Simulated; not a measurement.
Related calculations, starting from SiO2 (Quartz).

```
Si O
1.0
     4.91580    0.00000    0.00000
    -2.45790    4.25721    0.00000
     0.00000    0.00000    5.40910
Si O
3 6
Direct
  0.53030 0.00000 0.33333
  0.00000 0.53030 0.66667
  0.46970 0.46970 0.00000
  0.14620 0.41420 0.88100
  0.58580 0.73200 0.21433
  0.26800 0.85380 0.54767
  0.41420 0.14620 0.11900
  0.73200 0.58580 0.78567
  0.85380 0.26800 0.45233
```

The cell and positions come from the Crystallography Open Database and are kept as given unless a step says otherwise.

Gaps on one mesh (6×6×2 mesh, 472 empty bands, screening to 150 eV, PAW set soft_1 files) as the start is changed. Program: an electronic-structure code.

```
                                  run  exact-exchange fraction  start gap (eV)  G0W0 gap (eV)
                                  PBE                        0           6.000          8.952
 PBE with 5 % screened exact exchange                     0.05           6.362          9.117
PBE with 60 % screened exact exchange                      0.6          10.478         10.620
PBE with 75 % screened exact exchange                     0.75          11.632         10.953
PBE with 90 % screened exact exchange                      0.9          12.798         11.260
```

**Question.** Fit the last column against the exact-exchange fraction by a straight line and predict the withheld run, PBE with 40 % screened exact exchange (exact-exchange fraction = 0.4). How good is the prediction?

Least squares: the means are x = 0.46 and y = 10.180 eV; Σ(x − x̄)(y − ȳ) = 1.761 and Σ(x − x̄)² = 0.677, so the slope is 2.602.

G0W0: 8.984 +2.6016 x eV, with an r.m.s. residual of 0.048 eV. It predicts 10.024 eV; the run gave 10.132 eV, a miss of +0.108 eV, 5 % of the range of the series. The prediction is good.

With all rows in place the slope between neighbours lies between +2.048 and +3.307, so the series is no line and its intercept is not to be trusted.

The start's gap rises by 7.54 eV per unit and the G0W0 gap by 2.60 eV, 35 % of it: G0W0 removes part of the dependence on its start, not all.

Limits: not at the basis limit; coarse k mesh.

Measured cost of this study's runs, whether or not they are used above (G0W0, SiO2, 9 atoms, k-mesh 6×6×2, cutoff 420 eV, 472 empty bands, screening cutoff 150 eV, contour deformation), all on 1 × NVIDIA H100 80GB HBM3 (shared by up to 6 runs) with 2 threads of AMD EPYC 7R13 (Zen 3), shared host:

| level | runs | wall time |
| --- | --- | --- |
| PBE | 1 | 36 s |
| screened hybrid | 5 | 54 to 62 s each |

[Paths, hosts, dates, memory and timing lines, banners, echoed tables and standing remarks are left out of the program output.]

[Logs are printed without paths, hosts, clocks, repeated set-up lines and the standing remarks that a program may print on its own settings, such as how far it seeks lower states.]

[Runs of the session that timed out or met a known fault of the program may be left out.]

[Cells called generated may have been cut or substituted from an entry of the Crystallography Open Database or the Materials Project.]

[Hosts, paths, dates, database ids (printed as entryN), source tags and the programs' standing remarks are cut or masked in the printed files.]
